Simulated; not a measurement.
## Ionisation potential and electron affinity of InSe (layers cut from the bulk crystal)

Aim: where the band edges of InSe (layers cut from the bulk crystal) lie below the vacuum, level by level.

Program: an electronic-structure code. Level of theory: density functionals and G0W0, plane waves, PAW, Coulomb interaction cut off across the vacuum. Results are calculated unless marked as measured.

## (1) Starting point

The cell holds 4 atoms: 2 Se and 2 In. Its edges and angles: a = 4.028 Å, b = 4.028 Å, c = 34.000 Å, α = 90.0°, β = 90.0°, γ = 120.0°. It derives from InSe. Vacuum lies along c.

The structure was relaxed with PBE-D3(BJ). In the band run's own cell and settings the largest force is 0.07 eV/Å. The runs that relaxed it are not among those shown. The default PAW set here is soft_2. Its files were made with PBE. The Coulomb interaction is cut off across the vacuum.

## (2) PBE, 6×6×1 mesh

Levels along a band path, at the cheap level, show where the edges lie and whether the meshes to come will hold them.

This step: DFT, PBE, plane waves, PAW.

The input, input.yaml:

```yaml
crystal:
  lattice:
    - [4.0283608186, 0.0, 0.0]
    - [-2.0141804093, 3.4886628045, 0.0]
    - [0.0, 0.0, 34.0]
  atoms:
    - { symbol: Se, position: [0.3333333333, 0.6666666667, 0.4208345916] }
    - { symbol: In, position: [0.6666666667, 0.3333333333, 0.4589064024] }
    - { symbol: In, position: [0.6666666667, 0.3333333333, 0.5410935976] }
    - { symbol: Se, position: [0.3333333333, 0.6666666667, 0.5791654084] }
  periodic: [true, true, false]
kpoints:
  mp_grid: { grid: [6, 6, 1] }
  band_path:
    path:
      - [0, 0, 0]
      - [0.5, 0, 0]
      - [0.3333333333333, 0.3333333333333, 0]
      - [0, 0, 0]
    npoints: 10
hamiltonian:
  xc: pbe
scf:
  occupations: { method: fermi_dirac, width: 0.02 }
  n_extra_bands: 5
output:
  eigenvalues: true
  forces: true
  stress: true
  write_density: true
  write_potential: true
  elf: true
  volumetric_format: npy
```

On the command line:

```console
$ dft run input.yaml --threads 3 --pin off --max-ram 92160MiB --backend cuda --events-out ev --progress --plain --runs-dir out --devices 1 --max-vram 13GiB  # rebuilt from the run's record
```

Numbers of over 12 decimals in the logs are rounded to 6 here.

The log of the run:

```text
scf.n_extra_bands = 5 over 29 filled bands (N_el = 58.0): the run solves 34 bands
GPUs: using 1 of 1 available (devices: 1).
Engine: dft, x86_64-unknown-linux-gnu
Pseudopotentials: kind: paw
Pseudopotential: Se, paw, valence charge 16, recommended cutoff 420 eV (normal), Se.paw
Pseudopotential: In, paw, valence charge 13, recommended cutoff 420 eV (normal), In.paw
Functional definition: PBE
  parameter kappa = 0.804
  parameter beta = 0.066725
  exchange = pbe_x(kappa = kappa, mu = beta*pi^2/3)
  correlation = pbe_c(beta = beta)
device memory: the entry about to start is reckoned to put 6.1 GiB on a device that reports 55.6 GiB free (of which the cap on the GPU budget leaves the run 13.0 GiB)
GPU FFT provider: cuFFT
GPU libraries: cuBLAS 13.8.2, cuFFT 12.4.0, cuSOLVER 12.3.4
Crystal: 4 atoms, lattice volume = 477.822 Å³
Basis set: ecut = 420 eV, 9353 PW (Γ), exchange–correlation on 54×54×480 points (8 copies of the dense FFT grid, shifted against one another)
Bands: 34, of which v1, the nominal top of the filled ones, is band 29 counted from 1 (28 counted from 0)
Symmetry: 12 space group operations
Space group: P-6m2 (ITA 187), of the structure as read, at distance tolerance 7.8e-5 Å
k-points: 7 of 36 (time reversal used)
Non-local potential: Se, projectors of the file, l = 0: 2, l = 1: 2, l = 2: 3, l = 3: 1
Non-local potential: In, projectors of the file, l = 0: 2, l = 1: 2, l = 2: 2, l = 3: 2
PAW form: soft (Blöchl's): semilocal exchange-correlation on the pseudo side does not see the compensation charge
PAW one-centre angular grid: Se, 590 points (default); XC on 64 Gauss nodes
PAW one-centre angular grid: In, 590 points (default); XC on 64 Gauss nodes
Initial density: superposition of atomic densities (neutral atoms: chi_scale 0, normalization atom), corrected by the library's trained network
Initial wavefunctions: pseudopotential atomic-orbital guess
GPU buffer pool allocated for 174960 grid points (all kernels)
GPU transforms: local potential and band sums: pruned to the plane-wave sphere, on 27×27×225
Functional: x = pbe(κ = 0.804, μ = 0.219515), c = pbe(β = 0.066725)
SCF iter   1: F=—  HF=-22135.921143 eV  |F-HF|=—  |Δ(HF+E_count)|=         —  Δρ=1.05e-3  dr2=1.25e-2  ethr=1.77e-3  ⟨swp⟩=14.6  Hψ=1423  notcnv=0
preconditioner: auto → Resta (q_TF=auto, 1.920 Å⁻¹)  ε∞=1.6  [insulator: Δε(μ)=1.626 eV  Ē_g=13.422 eV  σ=0.020 eV  W_gap=1.00  n_scr=62 (ndim 8)  ℏωp=10.5 eV  f_vac=0.738  D(μ)=0.00/eV (n_scr^D=0)  ε∞_Penn≈1.6  vacuum switching on, ρ_ref=1.3e-2 e/Å³]
SCF iter   2: F=—  HF=-22135.921118 eV  |F-HF|=—  |Δ(HF+E_count)|=   2.47e-5  Δρ=5.07e-4  dr2=6.50e-3  ethr=2.15e-5  ⟨swp⟩=4.0  Hψ=544  notcnv=0  defer=7
SCF iter   3: F=—  HF=-22135.920167 eV  |F-HF|=—  |Δ(HF+E_count)|=   9.51e-4  Δρ=2.61e-4  dr2=3.60e-4  ethr=1.12e-5  ⟨swp⟩=2.4  Hψ=299  notcnv=0  defer=7
SCF iter   4: F=—  HF=-22135.920430 eV  |F-HF|=—  |Δ(HF+E_count)|=   2.64e-4  Δρ=9.71e-5  dr2=4.83e-5  ethr=6.20e-7  ⟨swp⟩=3.3  Hψ=473  notcnv=0  defer=7
SCF iter   5: F=—  HF=-22135.920528 eV  |F-HF|=—  |Δ(HF+E_count)|=   9.73e-5  Δρ=3.02e-5  dr2=3.82e-6  ethr=8.33e-8  ⟨swp⟩=2.7  Hψ=427  notcnv=0  defer=7
SCF iter   6: F=—  HF=-22135.920535 eV  |F-HF|=—  |Δ(HF+E_count)|=   7.50e-6  Δρ=6.19e-6  dr2=1.88e-7  ethr=6.59e-9  ⟨swp⟩=2.9  Hψ=401  notcnv=0  defer=7
SCF iter   7: F=-22135.920536 eV  HF=-22135.920535 eV  |F-HF|=1.86e-8  |Δ(HF+E_count)|=   3.74e-7  Δρ=9.77e-7  dr2=4.64e-9  ethr=1.72e-10  ⟨swp⟩=20.6  Hψ=2310  notcnv=0
SCF 1 converged in 7 iterations: F = -22135.920536 eV  dr2 = 4.64e-9
  Residual-converged pass: ⟨swp⟩=1.1  Hψ=267  notcnv=0  max |occ|·‖R‖ = 6.8e-9 eV (tolerance 1.0e-8 eV)  dr2=4.64e-9  dr2_onsite=2.50e-9  max |Δocc| = 7.2e-27
[...]
device memory: the entry about to start is reckoned to put 4.1 GiB on a device that reports 55.6 GiB free (of which the cap on the GPU budget leaves the run 13.0 GiB)
NSCF: frozen V_eff on 31 k-points
SCF converged after 7 iterations
Free energy (F): -22135.920536 eV
Harris-Foulkes:  -22135.920535 eV  (|F-HF|=1.86e-8)
Internal energy: -22135.920536 eV  (E = F + TS)
E sigma→0 (E₀):  -22135.920536 eV
Fermi energy:    -5.159350 eV
--- Per-component energies (eV) ---
  E_band       = -1634.391519
  E_kinetic    = 721.829164
  E_local      = -135854.803737  (includes V_loc(G=0)·N_el)
  E_nonlocal   = -457.053412
  E_hartree    = 67259.412292
  E_xc         = -638.185290
  E_vxc        = -393.745710  (∫ρ·V_xc dr)
  E_paw        = -12132.839107  (= ΣΔE_a)
  E_vpaw       = -169.439480  (= ΣTr[D̂ρ^β])
  E_aug_tail   = -0.001149  (compensation charges beyond the density's cutoff)
  E_ewald      = 58965.720703
  E_smearing   = -0.000000  (= −TS)
  E_closure    = -0.000000  (closes the sum)
  Σ components = -22135.920536   (vs F -22135.920536, Δ=0.00e0)
--- Forces (eV/Å), atoms counted from 1 ---
  atom   1  Se     0.00000000     0.00000000    -0.07320952
  atom   2  In     0.00000000    -0.00000000    -0.06061753
  atom   3  In     0.00000000    -0.00000000     0.06061753
  atom   4  Se     0.00000000     0.00000000     0.07320952
  max |Σ_I F_I| component: 2.78e-17 eV/Å
--- 2D stress c σ (N/m, compression-positive) ---
        1.101518       0.000000       0.000000
        0.000000       1.101518       0.000000
        0.000000       0.000000       0.000000
  P = ½ c Tr σ = 1.1015 N/m
--- Band table (eV; the first three rows and the last of 7) ---
  k-point 0: bands = [... 25 lower, -6.4381, -6.3644, -6.3644, -6.0582, -4.3650, -3.1481, -0.9145, -0.9145, ... 1 higher]
  k-point 1: bands = [... 25 lower, -7.3829, -6.7431, -6.6353, -5.9897, -3.4506, -2.4826, -1.5786 (-1.5786°), -0.7129, ... 1 higher]
  k-point 2: bands = [... 25 lower, -7.6798, -7.2543, -7.0964, -6.3291, -3.4726, -3.3492, -1.4468, -1.1607, ... 1 higher]
  k-point 6: bands = [... 25 lower, -8.7162, -7.7044, -7.2466, -7.0577, -3.4140, -2.8801, -1.9427, -0.9337, ... 1 higher]
  ° read free of the cell's end (the report's vacuum.weakly_bound_levels)
```

Wall time 12 s (1 × NVIDIA H100 80GB HBM3 (shared by 6 runs) with 3 threads of AMD EPYC 7R13 (Zen 3), shared host); peak memory 1.1 GiB.

Numbers from this step:

```yaml
filled_bands: 29
gap: 1.622 eV
valence_top_at: k = (0.100, 0.100, 0.000)
conduction_bottom_at: Γ
least_direct_gap: 1.693 eV
cell_height: 34 Å
thickness_between_outer_atoms: 5.383 Å
ionisation_potential_top_face: 5.987 eV
electron_affinity_top_face: 4.365 eV
```

The gap is indirect, with the least direct gap 0.07 eV higher.

Planar mean of the electrostatic potential energy against height above the sheet's middle:

```
height above the sheet's middle (Å)  planar mean of the electrostatic potential energy (eV)
                               -6.5                                                 -6.0e-4
                               -6.0                                                -0.00245
                               -5.5                                                 -0.0101
                               -5.0                                                 -0.0431
                               -4.5                                                  -0.185
                               -4.0                                                  -0.808
                               -3.5                                                   -3.67
                               -3.0                                                   -6.90
                               -2.5                                                   -8.68
                               -2.0                                                   -11.9
                               -1.5                                                   -12.5
                               -1.0                                                   -10.5
                               -0.5                                                   -5.03
                                0.0                                                   -2.91
                                0.5                                                   -5.03
                                1.0                                                   -10.5
                                1.5                                                   -12.5
                                2.0                                                   -11.9
                                2.5                                                   -8.68
                                3.0                                                   -6.90
                                3.5                                                   -3.67
                                4.0                                                  -0.808
                                4.5                                                  -0.185
                                5.0                                                 -0.0431
                                5.5                                                 -0.0101
                                6.0                                                -0.00245
                                6.5                                                 -6.0e-4
```

## (3) r2SCAN, 6×6×1 mesh

r2SCAN sits between gradient functionals and hybrids in what it does to gaps, at little more than semilocal cost.

This step: DFT, r2SCAN, plane waves, PAW.

input.yaml: that of step 2 with these lines changed.

```diff
@@ -15,11 +15,11 @@
     path:
-      - [0, 0, 0]
-      - [0.5, 0, 0]
-      - [0.3333333333333, 0.3333333333333, 0]
-      - [0, 0, 0]
-    npoints: 10
+      - [0.0, 0.0, 0.0]
+      - [0.5, 0.0, 0.0]
+      - [0.3333333333, 0.3333333333, 0.0]
+      - [0.1, 0.1, 0.0]
+    npoints: 1
 hamiltonian:
-  xc: pbe
+  xc: r2scan
 scf:
-  occupations: { method: fermi_dirac, width: 0.02 }
+  occupations: { method: fixed }
   n_extra_bands: 5
@@ -29,5 +29 @@
   stress: true
-  write_density: true
-  write_potential: true
-  elf: true
-  volumetric_format: npy
```

The log of the run:

```text
[...]
GPUs: using 1 of 1 available (devices: 1).
[...]
GPU FFT provider: cuFFT
GPU libraries: cuBLAS 13.8.2, cuFFT 12.4.0, cuSOLVER 12.3.4
Crystal: 4 atoms, lattice volume = 477.822 Å³
Basis set: ecut = 500 eV, 12225 PW (Γ), exchange–correlation on 120×120×1000 points (64 copies of the dense FFT grid, shifted against one another)
Bands: 34, of which v1, the nominal top of the filled ones, is band 29 counted from 1 (28 counted from 0)
Symmetry: 12 space group operations
[...]
k-points: 7 of 36 (time reversal used)
[...]
GPU buffer pool allocated for 225000 grid points (all kernels)
[...]
SCF iter   1: F=—  HF=-22182.535504 eV  |F-HF|=—  |Δ(HF+E_count)|=         —  Δρ=2.75e-3  dr2=2.85e-2  dr2_τ=1.45e-2  ethr=1.77e-3  ⟨swp⟩=6.7  Hψ=972  notcnv=0  defer=21
[...]
atom   1  Se    -0.00000000     0.00000000     0.18595325
  atom   2  In     0.00000000    -0.00000000    -0.18341837
  atom   3  In    -0.00000000    -0.00000000     0.18341837
  atom   4  Se    -0.00000000     0.00000000    -0.18595325
  max |Σ_I F_I| component: 6.25e-17 eV/Å
--- 2D stress c σ (N/m, compression-positive) ---
       -0.296910      -0.000000       0.000000
        0.000000      -0.296910       0.000000
        0.000000       0.000000       0.000000
  P = ½ c Tr σ = -0.2969 N/m
--- Band table (eV; the first three rows and the last of 7) ---
  k-point 0: bands = [... 25 lower, -6.7856, -6.7096, -6.7096, -6.3477, -4.2439, -2.9388, -0.8559, -0.8559, ... 1 higher]
  k-point 1: bands = [... 25 lower, -7.7343, -7.0965, -6.9857, -6.2946, -3.3622, -2.3820, -1.4364 (-1.4364°), -0.6603, ... 1 higher]
  k-point 2: bands = [... 25 lower, -8.0399, -7.6209, -7.4586, -6.6526, -3.4726, -3.2737, -1.3127, -1.0298, ... 1 higher]
  k-point 6: bands = [... 25 lower, -9.1036, -8.0702, -7.6104, -7.4093, -3.4935, -2.8078, -1.9121, -0.8201, ... 1 higher]
  ° read free of the cell's end (the report's vacuum.weakly_bound_levels)
[key lines of the parts left out:]
SCF converged after 7 iterations
Free energy (F): -22182.552014 eV
Fermi energy:    -6.294572 eV
```

Wall time 7.4 s (1 × NVIDIA H100 80GB HBM3 (shared by 6 runs) with 3 threads); peak memory 1.6 GiB.

This step gave:

- gap: 2.048 eV
- valence top at: k = (0.100, 0.100, 0.000)
- conduction bottom at: Γ
- least direct gap: 2.104 eV
- cell height: 34 Å
- thickness between outer atoms: 5.383 Å
- ionisation potential (top face): 6.292 eV
- electron affinity (top face): 4.244 eV

The gap stands +0.43 eV against PBE.

## (4) HSE06, 6×6×1 mesh

HSE06 mixes in a quarter of exact exchange at short range. Exchange couples all pairs of k points, which makes a full band path dear, so levels are read on the mesh and at chosen points.

This step: DFT, HSE06, plane waves, PAW.

input.yaml: that of step 3 with these lines changed.

```diff
@@ -21,3 +21,3 @@
 hamiltonian:
-  xc: r2scan
+  xc: hse06
 scf:
@@ -25,5 +25,4 @@
   n_extra_bands: 5
+  convergence: { dr2_threshold: 1.0e-10 }
 output:
   eigenvalues: true
-  forces: true
-  stress: true
```

The log of the run:

```text
[...]
GPUs: using 1 of 1 available (devices: 1).
[...]
davidson cushion auto → on  (no smearing: the cushion is to keep the highest requested band from converging to the state above it; pin scf.eigensolver.cushion to override)
[...]
GPU FFT provider: cuFFT
GPU libraries: cuBLAS 13.8.2, cuFFT 12.4.0, cuSOLVER 12.3.4
Crystal: 4 atoms, lattice volume = 477.822 Å³
Basis set: ecut = 420 eV, 9353 PW (Γ)
[...]
k-point 0: bands = [... 25 lower, -7.0673, -6.9875, -6.9875, -6.5938, -4.1337, -2.8785, -0.5698, -0.5698, ... 1 higher]
  k-point 1: bands = [... 25 lower, -8.0866, -7.3974, -7.2831, -6.5397, -3.1769, -2.2309, -1.2620, -0.3800, ... 1 higher]
  k-point 2: bands = [... 25 lower, -8.4327, -7.9553, -7.7897, -6.9042, -3.3516, -3.0569, -1.1841, -0.8718, ... 1 higher]
  k-point 6: bands = [... 25 lower, -9.5528, -8.4729, -7.9827, -7.6705, -3.3615, -2.5389, -1.7398, -0.6388, ... 1 higher]
  the weakly bound empty levels are not read free of the cell's end (exact_exchange)
[key lines of the parts left out:]
Free energy (F): -22146.944187 eV
Fermi energy:    -6.539710 eV
```

It took 45 s on 1 × NVIDIA H100 80GB HBM3 (shared by 6 runs) with 3 threads; peak memory 1.8 GiB.

This step gave:

```
gap                             : 2.404 eV
valence top at                  : k = (0.100, 0.100, 0.000)
conduction bottom at            : Γ
least direct gap                : 2.460 eV
ionisation potential (top face) : 6.537 eV
electron affinity (top face)    : 4.134 eV
```

The gap stands +0.78 eV against PBE.

## (5) PBE0, 6×6×1 mesh

PBE0 differs from HSE06 by long-range exchange, so the pair shows what that tail is worth.

This step: DFT, PBE0, plane waves, PAW.

input.yaml: that of step 4 with these lines changed.

```diff
@@ -21,3 +21,3 @@
 hamiltonian:
-  xc: hse06
+  xc: pbe0
 scf:
@@ -25,3 +25,2 @@
   n_extra_bands: 5
-  convergence: { dr2_threshold: 1.0e-10 }
 output:
```

The log of the run:

```text
[...]
GPUs: using 1 of 1 available (devices: 1).
[...]
GPU FFT provider: cuFFT
GPU libraries: cuBLAS 13.8.2, cuFFT 12.4.0, cuSOLVER 12.3.4
Crystal: 4 atoms, lattice volume = 477.822 Å³
Basis set: ecut = 420 eV, 9353 PW (Γ)
Bands: 34, of which v1, the nominal top of the filled ones, is band 29 counted from 1 (28 counted from 0)
Symmetry: 12 space group operations
[...]
k-points: 7 of 36 (time reversal used)
[...]
k-point 0: bands = [... 25 lower, -7.4181, -7.3339, -7.3339, -6.9506, -3.8345, -2.5586, -0.2069, -0.2069, ... 1 higher]
  k-point 1: bands = [... 25 lower, -8.4608, -7.7541, -7.6356, -6.8920, -2.8491, -1.8953, -0.9102, -0.0536, ... 1 higher]
  k-point 2: bands = [... 25 lower, -8.8177, -8.3219, -8.1517, -7.2586, -3.0291, -2.7166, -0.8337, -0.5169, ... 1 higher]
  k-point 6: bands = [... 25 lower, -9.9543, -8.8631, -8.3552, -8.0329, -3.0393, -2.1833, -1.3893, -0.2775, ... 1 higher]
  the weakly bound empty levels are not read free of the cell's end (exact_exchange)
[key lines of the parts left out:]
Free energy (F): -22145.405345 eV
Fermi energy:    -6.892028 eV
```

Elapsed: 31 s, on 1 × NVIDIA H100 80GB HBM3 (shared by 6 runs) with 3 threads; peak memory 1.8 GiB; 41 s of CPU time.

This step gave:

| Item | Value |
| --- | --- |
| gap | 3.055 eV |
| valence top at | k = (0.100, 0.100, 0.000) |
| conduction bottom at | Γ |
| least direct gap | 3.116 eV |
| ionisation potential (top face) | 6.890 eV |
| electron affinity (top face) | 3.834 eV |

The gap stands +1.43 eV against PBE.

## (6) G0W0@PBE, 156 bands, 6×6×1 mesh

G0W0 replaces the xc potential by the self-energy, built once from these orbitals. Only a window of levels is corrected, while the sums run over the empty bands that the input names.

This step: G0W0 on PBE, plane waves, PAW.

input.yaml: that of step 5 with these lines changed.

```diff
@@ -13,15 +13,11 @@
   mp_grid: { grid: [6, 6, 1] }
-  band_path:
-    path:
-      - [0.0, 0.0, 0.0]
-      - [0.5, 0.0, 0.0]
-      - [0.3333333333, 0.3333333333, 0.0]
-      - [0.1, 0.1, 0.0]
-    npoints: 1
 hamiltonian:
-  xc: pbe0
+  xc: pbe
 scf:
   occupations: { method: fixed }
-  n_extra_bands: 5
-output:
-  eigenvalues: true
+gw:
+  n_empty_bands: 127
+  ecut_chi: 24.0
+  qp_bands: [v2, c2]
+  qp_kpoints: band_edges
+  screening: { model: contour_deformation }
```

The log of the run:

```text
GPUs: using 1 of 1 available (devices: 1).
[...]
GPU FFT provider: cuFFT
GPU libraries: cuBLAS 13.8.2, cuFFT 12.4.0, cuSOLVER 12.3.4
Crystal: 4 atoms, lattice volume = 477.822 Å³
Basis set: ecut = 420 eV, 9353 PW (Γ)
Bands: 35, of which v1, the nominal top of the filled ones, is band 29 counted from 1 (28 counted from 0)
Symmetry: 12 space group operations
[...]
k-points: 7 of 36 (time reversal used)
[...]
1    31     -2.4825    -7.4130    -3.1356   -11.4969  0.7722    -1.5104    -1.5343  root
[...]
6    28     -7.2465   -16.8277     2.5952   -13.9260  0.7172    -7.5568    -7.5529  root
     6    29     -7.0576   -14.8603     1.8041   -12.7865  0.7517    -7.3292    -7.3273  root
     6    30     -3.4140    -6.9279    -2.7884   -10.3020  0.7746    -2.8197    -2.8283  root
     6    31     -2.8800   -10.3925    -2.8807   -14.5777  0.7655    -1.5135    -1.5755  root
[key lines of the parts left out:]
SCF converged after 7 iterations
Free energy (F): -22135.920506 eV
Fermi energy:    -5.989630 eV
```

Run time: 15 s. Hardware: 1 × NVIDIA H100 80GB HBM3 (shared by 6 runs) with 3 threads; peak memory 1.4 GiB.

This step gave:

```yaml
bands_summed: 156
plane_waves_in_the_screening_matrix: 141
g0w0_gap_on_the_mesh: 2.835 eV
k_of_the_valence_top: 0, 0.1667, 0
k_of_the_conduction_bottom: 0, 0, 0
starting_gap_on_the_mesh: 1.625 eV
least_direct_g0w0_gap_on_the_computed_points: 2.939 eV
```

The gap on the mesh goes from 1.62 eV to 2.83 eV, a correction of +1.21 eV. Between the two edge states, bare exchange in place of the xc potential would open the gap by 5.31 eV, and correlation takes back 4.10 eV.

[end of part 1 of 2]

[Paths, hosts, dates, memory and timing lines, banners, echoed tables and standing remarks are left out of the program output.]

[Logs are printed without paths, hosts, clocks, repeated set-up lines and the standing remarks that a program may print on its own settings, such as how far it seeks lower states.]

[Runs of the session that timed out or met a known fault of the program may be left out.]

[Cells called generated may have been cut or substituted from an entry of the Crystallography Open Database or the Materials Project.]

[Hosts, paths, dates, database ids (printed as entryN), source tags and the programs' standing remarks are cut or masked in the printed files.]
